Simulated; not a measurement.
# Charge state 0 of V_Li (site 1) in Li5SbO5 (C2/m)

How does the lattice of Li5SbO5 (C2/m) respond to V_Li (site 1) at charge 0, and which states lie at the filling edge? The model is a cell of 88 host atoms with 1 Li taken out.

Main program and level: unnamed code; plane-wave PAW DFT, PBEsol and r2SCAN; relaxation and single points of a defect supercell.

### Step 1. The structure

The cell holds 87 atoms: 39 Li, 8 Sb and 40 O. Cell: a = 10.478 Å, b = 10.478 Å, c = 11.601 Å, α = 107.4°, β = 107.4°, γ = 45.2°. It derives from Li5SbO5 (space group C2/m). Nearest the centre at fractional (0.656, 0.656, 0.570): O73 at 2.00 Å, O66 at 2.05 Å, O44 at 2.05 Å, O86 at 2.07 Å, O84 at 2.22 Å, Li25 at 2.62 Å, Li47 at 2.62 Å, Li60 at 2.67 Å.

As a file:

```xyz
87
Lattice="9.6725 -4.0286 -0.0043 9.6725 4.0286 -0.0043 -3.7619 0.0000 10.9737" Properties=species:S:1:pos:R:3 pbc="T T T"
Li    1.5529    0.0000    3.6041
Li   -0.9405    0.0000    2.7434
Li    5.0423    0.0000    4.7159
Li    2.7493    0.0000    0.7667
Li    6.2387    0.0000    1.8784
Sb    0.0000    0.0000    0.0000
O    -0.1504    0.0000    4.5302
O     4.8363    0.0000   -0.0021
O     6.8633    0.0000    3.7355
O     0.9282    0.0000    1.7471
O     7.9420    0.0000    0.9524
Li   -0.3281    0.0000    9.0909
Li   -2.8214    0.0000    8.2302
Li    3.1614    0.0000   10.2027
Li    0.8683    0.0000    6.2535
Li    4.3578    0.0000    7.3653
Sb   -1.8809    0.0000    5.4868
O    -2.0313    0.0000   10.0170
O     2.9553    0.0000    5.4847
O     4.9824    0.0000    9.2223
O    -0.9527    0.0000    7.2339
O     6.0611    0.0000    6.4392
Li    6.3891    2.0143    3.6020
Li    3.8958    2.0143    2.7413
Li    9.8786    2.0143    4.7137
Li    7.5855    2.0143    0.7645
Li   11.0750    2.0143    1.8763
Sb    4.8363    2.0143   -0.0021
O     4.6858    2.0143    4.5281
O     9.6725    2.0143   -0.0043
O    11.6996    2.0143    3.7333
O     5.7645    2.0143    1.7450
O    12.7783    2.0143    0.9502
Li    4.5082    2.0143    9.0888
Li    2.0149    2.0143    8.2281
Li    7.9977    2.0143   10.2006
Li    5.7046    2.0143    6.2514
Li    9.1941    2.0143    7.3631
Sb    2.9553    2.0143    5.4847
O     2.8049    2.0143   10.0149
O     7.7916    2.0143    5.4826
O     9.8187    2.0143    9.2202
O     3.8836    2.0143    7.2318
O    10.8974    2.0143    6.4371
Li    6.3891   -2.0143    3.6020
Li    3.8958   -2.0143    2.7413
Li    9.8786   -2.0143    4.7137
Li    7.5855   -2.0143    0.7645
Li   11.0750   -2.0143    1.8763
Sb    4.8363   -2.0143   -0.0021
O     4.6858   -2.0143    4.5281
O     9.6725   -2.0143   -0.0043
O    11.6996   -2.0143    3.7333
O     5.7645   -2.0143    1.7450
O    12.7783   -2.0143    0.9502
Li    4.5082   -2.0143    9.0888
Li    2.0149   -2.0143    8.2281
Li    7.9977   -2.0143   10.2006
Li    5.7046   -2.0143    6.2514
Li    9.1941   -2.0143    7.3631
Sb    2.9553   -2.0143    5.4847
O     2.8049   -2.0143   10.0149
O     7.7916   -2.0143    5.4826
O     9.8187   -2.0143    9.2202
O     3.8836   -2.0143    7.2318
O    10.8974   -2.0143    6.4371
Li   11.2254    0.0000    3.5999
Li    8.7321    0.0000    2.7391
Li   14.7149    0.0000    4.7116
Li   12.4218    0.0000    0.7624
Li   15.9112    0.0000    1.8742
Sb    9.6725    0.0000   -0.0043
O     9.5221    0.0000    4.5259
O    14.5088    0.0000   -0.0064
O    16.5359    0.0000    3.7312
O    10.6008    0.0000    1.7428
O    17.6145    0.0000    0.9481
Li    9.3445    0.0000    9.0867
Li    6.8511    0.0000    8.2260
Li   12.8339    0.0000   10.1984
Li   14.0303    0.0000    7.3610
Sb    7.7916    0.0000    5.4826
O     7.6412    0.0000   10.0127
O    12.6279    0.0000    5.4804
O    14.6549    0.0000    9.2180
O     8.7198    0.0000    7.2296
O    15.7336    0.0000    6.4349
```

Screening for the image-charge correction: ε∞ = (3.28, 3.42, 3.24), ε0 = principal values (10.17, 11.71, 14.19), from a response run on this crystal (DFPT, PBEsol) at that run's own cell.

The cell's shortest repeat is 8.1 Å.

Spin is on, and the cell's moment is fixed at 1 μB.

### Step 2. Geometry, PBEsol

Random displacements of about 0.05 Å break the site symmetry at the start, so that the relaxation can reach a distorted minimum if there is one. Forces are taken at one point at (¼, ¼, ¼). The electron count is odd, so at least one spin is unpaired; this run locks the moment at 1 μB.

q0_M1.relax/input.yaml

```yaml
crystal:
  lattice:
    - [4.83626049, -2.01428815, -0.002135]
    - [4.83626049, 2.01428815, -0.002135]
    - [-1.88092547, 0.0, 5.48682516]
  atoms:
    - { symbol: Li, position: [0.28832333, 0.28832333, 0.65709259] }
    - { symbol: Li, position: [0.0, 0.0, 0.5] }
    - { symbol: Li, position: [0.6885477, 0.6885477, 0.86002782] }
    - { symbol: Li, position: [0.3114523, 0.3114523, 0.13997218] }
    - { symbol: Li, position: [0.71167667, 0.71167667, 0.34290741] }
    - { symbol: Sb, position: [0.0, 0.0, 0.0] }
    - { symbol: O, position: [0.14502679, 0.14502679, 0.82576217] }
    - { symbol: O, position: [0.5, 0.5, 0.0] }
    - { symbol: O, position: [0.84208943, 0.84208943, 0.68146151] }
    - { symbol: O, position: [0.15791057, 0.15791057, 0.31853849] }
    - { symbol: O, position: [0.85497321, 0.85497321, 0.17423783] }
  supercell: [2, 2, 2]
  defects: [{ vacancy: 80 }]
basis:
  ecutwfc: 420
  xc_grid: 2
hamiltonian:
  xc: pbesol
kpoints:
  mp_grid: { grid: [1, 1, 1], shift: [0.25, 0.25, 0.25] }
magnetization:
  spin_polarized: true
  initial_magnetization: 1
  spin_locking: { lock_magnetization: hard }
scf:
  occupations: { method: fixed }
  max_iter: 80
output:
  forces: true
  charged_corrections:
    epsilon: [3.28, 3.42, 3.24]
    static_epsilon: [[14.06, 0.0, 0.71], [0.0, 11.71, 0.0], [0.71, 0.0, 10.3]]
relax:
  f_tol: 0.02
  max_steps: 80
  random_displacement: { amplitude: 0.05, seed: 3416 }
checkpoint:
  write: "../q0_M1.relax.run"
  compress: false
  write_wavefunctions: true
  write_every: 100000
```

On the command line:

```console
$ dft run input.yaml --threads 4 --pin off --max-ram 7536MiB --backend cpu --events-out ev --progress --plain --runs-dir out
```

Numbers of over 12 decimals in the logs are rounded to 6 here.

The program printed:

```text
[... repeated set-up lines and file paths are left out, and long positions are rounded to six places ...]
Engine: dft, aarch64-unknown-linux-gnu
Pseudopotentials: kind: paw
Pseudopotential: Li, paw, valence charge 3, recommended cutoff 420 eV (normal), Li.paw
Pseudopotential: Sb, paw, valence charge 15, recommended cutoff 420 eV (normal), Sb.paw
Pseudopotential: O, paw, valence charge 6, recommended cutoff 420 eV (normal), O.paw
Functional definition: PBEsol
  exchange = pbesol_x
  correlation = pbesol_c
Crystal: 87 atoms, lattice volume = 855.080 Å³
Basis set: ecut = 420 eV, 16739 PW (Γ), exchange–correlation on 144×144×160 points (8 copies of the dense FFT grid, shifted against one another)
Bands: 326, of which v1, the nominal top of the filled ones, is band 239 counted from 1 (238 counted from 0)
Symmetry: 1 space group operations
k-points: 1
Non-local potential: Li, projectors of the file, l = 0: 3, l = 1: 2, l = 2: 1
Non-local potential: Sb, projectors of the file, l = 0: 2, l = 1: 2, l = 2: 2, l = 3: 2
Non-local potential: O, projectors of the file, l = 0: 2, l = 1: 2, l = 2: 1
PAW form: soft (Blöchl's): semilocal exchange-correlation on the pseudo side does not see the compensation charge
PAW frozen core: Sb, regenerated for the run's functional, and the local potential with it (the file was generated under x = pbe(κ = 0.804, μ = 0.219515), c = pbe(β = 0.066725))
PAW frozen core: O, regenerated for the run's functional, and the local potential with it (the file was generated under x = pbe(κ = 0.804, μ = 0.219515), c = pbe(β = 0.066725))
PAW one-centre angular grid: Li, 110 points (default); XC on 64 Gauss nodes
PAW one-centre angular grid: Sb, 590 points (default); XC on 64 Gauss nodes
PAW one-centre angular grid: O, 110 points (default); XC on 64 Gauss nodes
Initial density: superposition of atomic densities (chi_scale 0.1, normalization cell, long waves kept (reshape's long-wave potential 0.23 eV rms))
Starting moments: Σ|m| = 1 μB on 87 of 87 sites
Initial wavefunctions: pseudopotential atomic-orbital guess
Functional: x = pbesol(κ = 0.804, μ = 0.123457), c = pbesol(β = 0.046)
SCF iter   1: F=—  HF=-81694.169931 eV  |F-HF|=—  |Δ(HF+E_count)|=         —  Δρ=4.31e-2 (↑3.79e-2 ↓4.31e-2)  dr2=6.42e1  dr2_m=6.39e-1  M=1.000 μB ∫|m|=1.046 μB  β_m=0.30  ethr=3.10e-3  ⟨swp⟩=4.0  Hψ=2094  notcnv=0  defer=168
preconditioner: auto → Resta (q_TF=auto, 2.475 Å⁻¹)  ε∞=3.1  [insulator: Δε(μ)=0.327 eV  Ē_g=15.572 eV  n_scr=210 (ndim 8)  ℏωp=22.7 eV  f_vac=0.000  ε∞_Penn≈3.1]
spin=Collinear: Resta preconditioning applied to the charge; magnetization (m = ρ↑ − ρ↓) channel mixes plain (no charge-response kernel on spin).
SCF iter   2: F=—  HF=-81682.744425 eV  |F-HF|=—  |Δ(HF+E_count)|=    1.14e1  Δρ=2.90e-2 (↑2.52e-2 ↓2.90e-2)  dr2=2.40e1  dr2_m=3.29e-1  M=1.000 μB ∫|m|=1.059 μB  β_m=0.43  ethr=3.10e-3  ⟨swp⟩=2.0  Hψ=856  notcnv=0  defer=166
SCF iter   3: F=—  HF=-81678.492914 eV  |F-HF|=—  |Δ(HF+E_count)|=    4.25e0  Δρ=2.34e-2 (↑1.48e-2 ↓2.34e-2)  dr2=1.30e1  dr2_m=3.89e-1  M=1.000 μB ∫|m|=1.106 μB  β_m=0.44  ethr=3.10e-3  ⟨swp⟩=2.5  Hψ=918  notcnv=0  defer=167
SCF iter   4: F=—  HF=-81676.142872 eV  |F-HF|=—  |Δ(HF+E_count)|=    2.35e0  Δρ=7.55e-3 (↑5.01e-3 ↓7.55e-3)  dr2=1.36e0  dr2_m=6.74e-2  M=1.000 μB ∫|m|=1.105 μB  β_m=0.52  ethr=2.72e-3  ⟨swp⟩=2.0  Hψ=757  notcnv=0  defer=168
SCF iter   5: F=—  HF=-81676.156092 eV  |F-HF|=—  |Δ(HF+E_count)|=   1.32e-2  Δρ=9.76e-3 (↑3.77e-3 ↓9.76e-3)  dr2=1.68e0  dr2_m=1.24e-1  M=1.000 μB ∫|m|=1.133 μB  β_m=0.45  ethr=2.86e-4  ⟨swp⟩=2.0  Hψ=874  notcnv=0  defer=171
SCF iter   6: F=—  HF=-81676.052910 eV  |F-HF|=—  |Δ(HF+E_count)|=   1.03e-1  Δρ=5.44e-3 (↑1.61e-3 ↓5.44e-3)  dr2=4.93e-1  dr2_m=4.99e-2  M=1.000 μB ∫|m|=1.132 μB  β_m=0.48  ethr=2.86e-4  ⟨swp⟩=2.0  Hψ=740  notcnv=0  defer=170
SCF iter   7: F=—  HF=-81676.094404 eV  |F-HF|=—  |Δ(HF+E_count)|=   4.15e-2  Δρ=6.40e-3 (↑1.27e-3 ↓6.40e-3)  dr2=6.58e-1  dr2_m=6.60e-2  M=1.000 μB ∫|m|=1.131 μB  β_m=0.36  ethr=1.03e-4  ⟨swp⟩=2.0  Hψ=680  notcnv=0  defer=171
SCF iter   8: F=—  HF=-81676.070052 eV  |F-HF|=—  |Δ(HF+E_count)|=   2.44e-2  Δρ=1.98e-3 (↑7.05e-4 ↓1.98e-3)  dr2=7.14e-2  dr2_m=6.25e-3  M=1.000 μB ∫|m|=1.127 μB  β_m=0.42  ethr=1.03e-4  ⟨swp⟩=2.0  Hψ=503  notcnv=0  defer=171
SCF iter   9: F=—  HF=-81676.076619 eV  |F-HF|=—  |Δ(HF+E_count)|=   6.57e-3  Δρ=6.56e-4 (↑3.76e-4 ↓6.56e-4)  dr2=9.82e-3  dr2_m=4.71e-4  M=1.000 μB ∫|m|=1.130 μB  β_m=0.45  ethr=1.50e-5  ⟨swp⟩=2.0  Hψ=681  notcnv=0  defer=171
SCF iter  10: F=—  HF=-81676.080414 eV  |F-HF|=—  |Δ(HF+E_count)|=   3.79e-3  Δρ=3.96e-4 (↑2.05e-4 ↓3.96e-4)  dr2=3.04e-3  dr2_m=1.96e-4  M=1.000 μB ∫|m|=1.132 μB  β_m=0.46  ethr=2.06e-6  ⟨swp⟩=2.0  Hψ=863  notcnv=0  defer=171
SCF iter  11: F=—  HF=-81676.081999 eV  |F-HF|=—  |Δ(HF+E_count)|=   1.59e-3  Δρ=1.87e-4 (↑1.26e-4 ↓1.87e-4)  dr2=8.21e-4  dr2_m=3.61e-5  M=1.000 μB ∫|m|=1.133 μB  β_m=0.48  ethr=6.37e-7  ⟨swp⟩=2.0  Hψ=765  notcnv=0  defer=171
SCF iter  12: F=—  HF=-81676.082727 eV  |F-HF|=—  |Δ(HF+E_count)|=   7.28e-4  Δρ=1.68e-4 (↑6.63e-5 ↓1.68e-4)  dr2=4.64e-4  dr2_m=4.20e-5  M=1.000 μB ∫|m|=1.133 μB  β_m=0.42  ethr=1.72e-7  ⟨swp⟩=2.0  Hψ=795  notcnv=0  defer=171
SCF iter  13: F=—  HF=-81676.082810 eV  |F-HF|=—  |Δ(HF+E_count)|=   8.24e-5  Δρ=5.32e-5 (↑3.52e-5 ↓5.32e-5)  dr2=4.65e-5  dr2_m=3.21e-6  M=1.000 μB ∫|m|=1.133 μB  β_m=0.52  ethr=9.73e-8  ⟨swp⟩=2.0  Hψ=748  notcnv=0  defer=171
SCF iter  14: F=—  HF=-81676.082847 eV  |F-HF|=—  |Δ(HF+E_count)|=   3.70e-5  Δρ=2.62e-5 (↑1.69e-5 ↓2.62e-5)  dr2=1.31e-5  dr2_m=7.30e-7  M=1.000 μB ∫|m|=1.133 μB  β_m=0.48  ethr=9.76e-9  ⟨swp⟩=2.0  Hψ=751  notcnv=0  defer=171
SCF iter  15: F=—  HF=-81676.082852 eV  |F-HF|=—  |Δ(HF+E_count)|=   4.82e-6  Δρ=2.12e-5 (↑9.28e-6 ↓2.12e-5)  dr2=7.75e-6  dr2_m=6.14e-7  M=1.000 μB ∫|m|=1.133 μB  β_m=0.43  ethr=2.10e-9  ⟨swp⟩=3.0  Hψ=1443  notcnv=0
SCF iter  16: F=—  HF=-81676.082854 eV  |F-HF|=—  |Δ(HF+E_count)|=   2.26e-6  Δρ=1.54e-5 (↑3.70e-6 ↓1.54e-5)  dr2=3.29e-6  dr2_m=4.15e-7  M=1.000 μB ∫|m|=1.133 μB  β_m=0.39  ethr=1.62e-9  ⟨swp⟩=3.0  Hψ=1309  notcnv=0
SCF iter  17: F=-81676.082854 eV  HF=-81676.082854 eV  |F-HF|=1.97e-7  |Δ(HF+E_count)|=   1.62e-7  Δρ=3.31e-6 (↑2.58e-6 ↓3.31e-6)  dr2=2.03e-7  dr2_m=1.52e-8  M=1.000 μB ∫|m|=1.132 μB  ethr=6.89e-10  ⟨swp⟩=2.0  Hψ=974  notcnv=0
SCF 1 converged in 17 iterations: F = -81676.082854 eV  dr2 = 2.03e-7
  greatest PAW one-centre occupation: 1.000 electrons in one spin orbital (limit 2), on the Li atom at site 57 (counted from 0), in its partial waves of l = 0
[...]
relax step  17: F+E_penalty+E_count = -81677.65719266 eV  Δ(F+E_penalty+E_count) = -1.784e-8 eV  max|allowed force component| = 5.239e-2 eV/Å  Δτ_max = 0.0000 Å  (11 SCF iters, accepted)
relax step  18: F+E_penalty+E_count = -81677.65710151 eV  Δ(F+E_penalty+E_count) = +9.115e-5 eV  max|allowed force component| = 3.199e-2 eV/Å  Δτ_max = 0.0231 Å  (10 SCF iters, dr2 threshold 2.74e-6 eV, rejected (line search))
SCF iter   1: F=—  HF=-81677.659737 eV  |F-HF|=—  |Δ(HF+E_count)|=         —  Δρ=7.48e-4 (↑4.83e-4 ↓7.48e-4)  dr2=8.65e-3  dr2_m=6.19e-4  M=1.000 μB ∫|m|=1.138 μB  β_m=0.30  ethr=2.84e-5  ⟨swp⟩=4.0  Hψ=1113  notcnv=0  defer=170
SCF iter   2: F=—  HF=-81677.659756 eV  |F-HF|=—  |Δ(HF+E_count)|=   1.91e-5  Δρ=9.25e-4 (↑3.60e-4 ↓9.25e-4)  dr2=1.31e-2  dr2_m=1.18e-3  M=1.000 μB ∫|m|=1.137 μB  β_m=0.30  ethr=1.81e-6  ⟨swp⟩=1.5  Hψ=669  notcnv=0  defer=170
SCF iter   3: F=—  HF=-81677.659255 eV  |F-HF|=—  |Δ(HF+E_count)|=   5.01e-4  Δρ=5.00e-4 (↑2.90e-4 ↓5.00e-4)  dr2=3.93e-3  dr2_m=3.16e-4  M=1.000 μB ∫|m|=1.138 μB  β_m=0.26  ethr=1.81e-6  ⟨swp⟩=2.0  Hψ=514  notcnv=0  defer=168
SCF iter   4: F=—  HF=-81677.659048 eV  |F-HF|=—  |Δ(HF+E_count)|=   2.07e-4  Δρ=2.21e-4 (↑1.63e-4 ↓2.21e-4)  dr2=8.73e-4  dr2_m=4.22e-5  M=1.000 μB ∫|m|=1.137 μB  β_m=0.30  ethr=8.23e-7  ⟨swp⟩=1.0  Hψ=486  notcnv=0  defer=166
SCF iter   5: F=—  HF=-81677.658979 eV  |F-HF|=—  |Δ(HF+E_count)|=   6.89e-5  Δρ=4.92e-5 (↑3.53e-5 ↓4.92e-5)  dr2=6.43e-5  dr2_m=1.53e-6  M=1.000 μB ∫|m|=1.137 μB  β_m=0.29  ethr=1.83e-7  ⟨swp⟩=2.0  Hψ=659  notcnv=0  defer=166
SCF iter   6: F=—  HF=-81677.658340 eV  |F-HF|=—  |Δ(HF+E_count)|=   6.39e-4  Δρ=2.75e-5 (↑2.51e-5 ↓2.75e-5)  dr2=1.20e-5  dr2_m=3.71e-7  M=1.000 μB ∫|m|=1.137 μB  β_m=0.48  ethr=1.35e-8  ⟨swp⟩=2.0  Hψ=681  notcnv=0  defer=166
SCF iter   7: F=—  HF=-81677.658345 eV  |F-HF|=—  |Δ(HF+E_count)|=   5.17e-6  Δρ=1.16e-5 (↑1.02e-5 ↓1.16e-5)  dr2=2.64e-6  dr2_m=3.43e-8  M=1.000 μB ∫|m|=1.137 μB  β_m=0.47  ethr=2.52e-9  ⟨swp⟩=2.0  Hψ=879  notcnv=0  defer=166
SCF iter   8: F=—  HF=-81677.658346 eV  |F-HF|=—  |Δ(HF+E_count)|=   1.03e-6  Δρ=4.33e-6 (↑3.30e-6 ↓4.33e-6)  dr2=3.62e-7  dr2_m=1.54e-8  M=1.000 μB ∫|m|=1.137 μB  β_m=0.56  ethr=5.53e-10  ⟨swp⟩=2.0  Hψ=754  notcnv=0  defer=166
iter 9 did not close the SCF: its close was put off for a magnetic moment that had not settled (scf_convergence_deferred on its scf_iter line)
SCF iter   9: F=-81677.658346 eV  HF=-81677.658346 eV  |F-HF|=1.72e-8  |Δ(HF+E_count)|=   2.59e-7  Δρ=2.07e-6 (↑1.49e-6 ↓2.07e-6)  dr2=9.29e-8  dr2_m=2.84e-9  M=1.000 μB ∫|m|=1.137 μB  β_m=0.57  ethr=2.10e-11  ⟨swp⟩=3.0  Hψ=1456  notcnv=0
iter 10 did not close the SCF: its close was put off for a magnetic moment that had not settled (scf_convergence_deferred on its scf_iter line)
SCF iter  10: F=-81677.658346 eV  HF=-81677.658346 eV  |F-HF|=3.16e-9  |Δ(HF+E_count)|=   5.10e-8  Δρ=1.16e-6 (↑8.43e-7 ↓1.16e-6)  dr2=3.32e-8  dr2_m=7.20e-10  M=1.000 μB ∫|m|=1.137 μB  β_m=0.51  ethr=1.95e-11  ⟨swp⟩=1.5  Hψ=1448  notcnv=0
SCF iter  11: F=-81677.658346 eV  HF=-81677.658346 eV  |F-HF|=3.14e-9  |Δ(HF+E_count)|=   1.18e-8  Δρ=4.48e-7 (↑3.20e-7 ↓4.48e-7)  dr2=4.29e-9  dr2_m=1.56e-10  M=1.000 μB ∫|m|=1.137 μB  ethr=6.96e-12  ⟨swp⟩=1.0  Hψ=1417  notcnv=0
SCF 19 converged in 11 iterations: F = -81677.658346 eV  dr2 = 4.29e-9
relax step  19: F+E_penalty+E_count = -81677.65834607 eV  Δ(F+E_penalty+E_count) = -1.153e-3 eV  max|allowed force component| = 8.516e-3 eV/Å  Δτ_max = 0.0116 Å  (11 SCF iters, accepted)
NSCF: frozen V_eff on 1 k-points
the band table was solved once a step of the walk had ended and its energy, with any forces and stress, was formed, with the checks that follow a solve (3020 applications of the Hamiltonian). They found nothing against the state; [...]
SCF converged after 11 iterations
Stability checked in part: among states of this total moment the steps that led to this state did not find it unstable. No probe was made; neither looks for a lower state of another moment (fixed_total_moment; see scf.lower_state_search)
Magnetization: 1.0000 μB (239.0000 up, 238.0000 down)
Absolute magnetization: 1.1378 μB (∫|ρ↑−ρ↓|, with the PAW one-centre terms)
Spin contamination: 0.0011 ħ² per cell (⟨S²⟩ above its minimum at these occupations)
Per-site moments (μB) at R_I (Å): [(-7.211070542577986e-5, 0.796066), (2.5461896242834612e-5, 0.796248), (0.000263325, 0.825111), [... 84 left out ...]
Free energy (F): -81677.658346 eV
Harris-Foulkes:  -81677.658346 eV  (|F-HF|=3.14e-9)
Internal energy: -81677.658346 eV  (E = F + TS)
E sigma→0 (E₀):  -81677.658346 eV
Fermi energy:    4.795925 (↑ 4.781009, ↓ 4.795925) eV
--- Per-component energies (eV) ---
  E_band       = -5060.132157
  E_kinetic    = 9603.086253
  E_local      = -36244.232159  (includes V_loc(G=0)·N_el)
  E_nonlocal   = 3635.626409
  E_hartree    = 14509.805485
  E_xc         = -4466.405300
  E_vxc        = -5103.914865  (∫ρ·V_xc dr)
  E_paw        = -42937.336745  (= ΣΔE_a)
  E_vpaw       = -5970.406030  (= ΣTr[D̂ρ^β])
  E_aug_tail   = 0.098283  (compensation charges beyond the density's cutoff)
  E_ewald      = -25782.366944
  E_core_change = 4.066372  (= ΣΔE_core)
  E_smearing   = -0.000000  (= −TS)
  E_closure    = 0.000000  (closes the sum)
  Σ components = -81677.658346   (vs F -81677.658346, Δ=0.00e0)
--- Forces (eV/Å), atoms counted from 1 ---
  atom   1  Li    -0.00045392     0.00093782     0.00090963
  atom   2  Li    -0.00123262     0.00082868     0.00072113
  [... 22 atoms left out ...]
  atom  25  Li     0.00029925     0.00087249    -0.00001569
  [... 12 atoms left out ...]
  atom  38  Li     0.00072458     0.00193313     0.00067621
  [... 5 atoms left out ...]
  atom  44  O      0.00041476    -0.00075944    -0.00078117
  [... 2 atoms left out ...]
  atom  47  Li    -0.00002821    -0.00068835     0.00240056
  [... 12 atoms left out ...]
  atom  60  Li     0.00011035    -0.00147551    -0.00013442
  [... 5 atoms left out ...]
  atom  66  O      0.00181299    -0.00078079    -0.00291333
  atom  67  Li    -0.00016174     0.00039927     0.00202499
  [... 5 atoms left out ...]
  atom  73  O      0.00119848    -0.00107414    -0.00163084
  [... 10 atoms left out ...]
  atom  84  O     -0.00016994     0.00185457    -0.00183996
  [... 1 atom left out ...]
  atom  86  O     -0.00251873     0.00191838    -0.00445208
  [... 1 atom left out ...]
  max |Σ_I F_I| component: 3.46e-5 eV/Å
--- Band table (eV) ---
  k-point 0 ↑: bands = ["-37.5430", "-37.5403", "-37.4928", "-37.4721", [... 318 left out ...] "17.1019", "17.1415", "17.2671", "17.3762"]
  k-point 0 ↓: bands = ["-37.5434", "-37.5408", "-37.4929", "-37.4722", [... 318 left out ...] "17.1081", "17.1513", "17.2745", "17.3830"]
--- Relaxed structure (19 steps of the walk, 17 accepted, 0 SCFs on fresh bases) ---
  F+E_penalty+E_count = -81677.65834607 eV   max|allowed force component| = 8.516e-3 eV/Å
  atoms:
    - { symbol: Li, position: [0.145988, 0.144231, 0.331284] }
    - { symbol: Li, position: [0.007283, -0.004265, 0.250152] }
    [... 22 atoms left out ...]
    - { symbol: Li, position: [0.353689, 0.839310, 0.435502] }
    [... 12 atoms left out ...]
    - { symbol: Li, position: [0.368426, 0.843755, 0.667502] }
    [... 5 atoms left out ...]
    - { symbol: O, position: [0.409345, 0.948725, 0.588235] }
    [... 2 atoms left out ...]
    - { symbol: Li, position: [0.837210, 0.352936, 0.433296] }
    [... 12 atoms left out ...]
    - { symbol: Li, position: [0.853934, 0.365990, 0.672807] }
    [... 5 atoms left out ...]
    - { symbol: O, position: [0.948613, 0.409757, 0.587735] }
    - { symbol: Li, position: [0.641437, 0.642148, 0.330393] }
    [... 5 atoms left out ...]
    - { symbol: O, position: [0.564061, 0.570809, 0.405409] }
    [... 10 atoms left out ...]
    - { symbol: O, position: [0.761174, 0.760433, 0.504932] }
    [... 1 atom left out ...]
    - { symbol: O, position: [0.585279, 0.563949, 0.664325] }
    [... 1 atom left out ...]
```

Wall time 12 min (4 threads of Arm Neoverse V1, shared host); peak memory 3.2 GiB; 46 min of CPU time.

[end of part 1 of 2]

[Logs are printed without paths, hosts, clocks, repeated set-up lines and the standing remarks that a program may print on its own settings, such as how far it seeks lower states.]

[Hosts, paths, dates, database ids (printed as entryN), source tags and the programs' standing remarks are cut or masked in the printed files.]

[A defect's name tells the site on which it was built; relaxed atoms can leave that site.]

[For some hosts the program warned that the k-mesh of the response run may be too coarse for force constants and the static dielectric constant; such warnings are not shown here.]
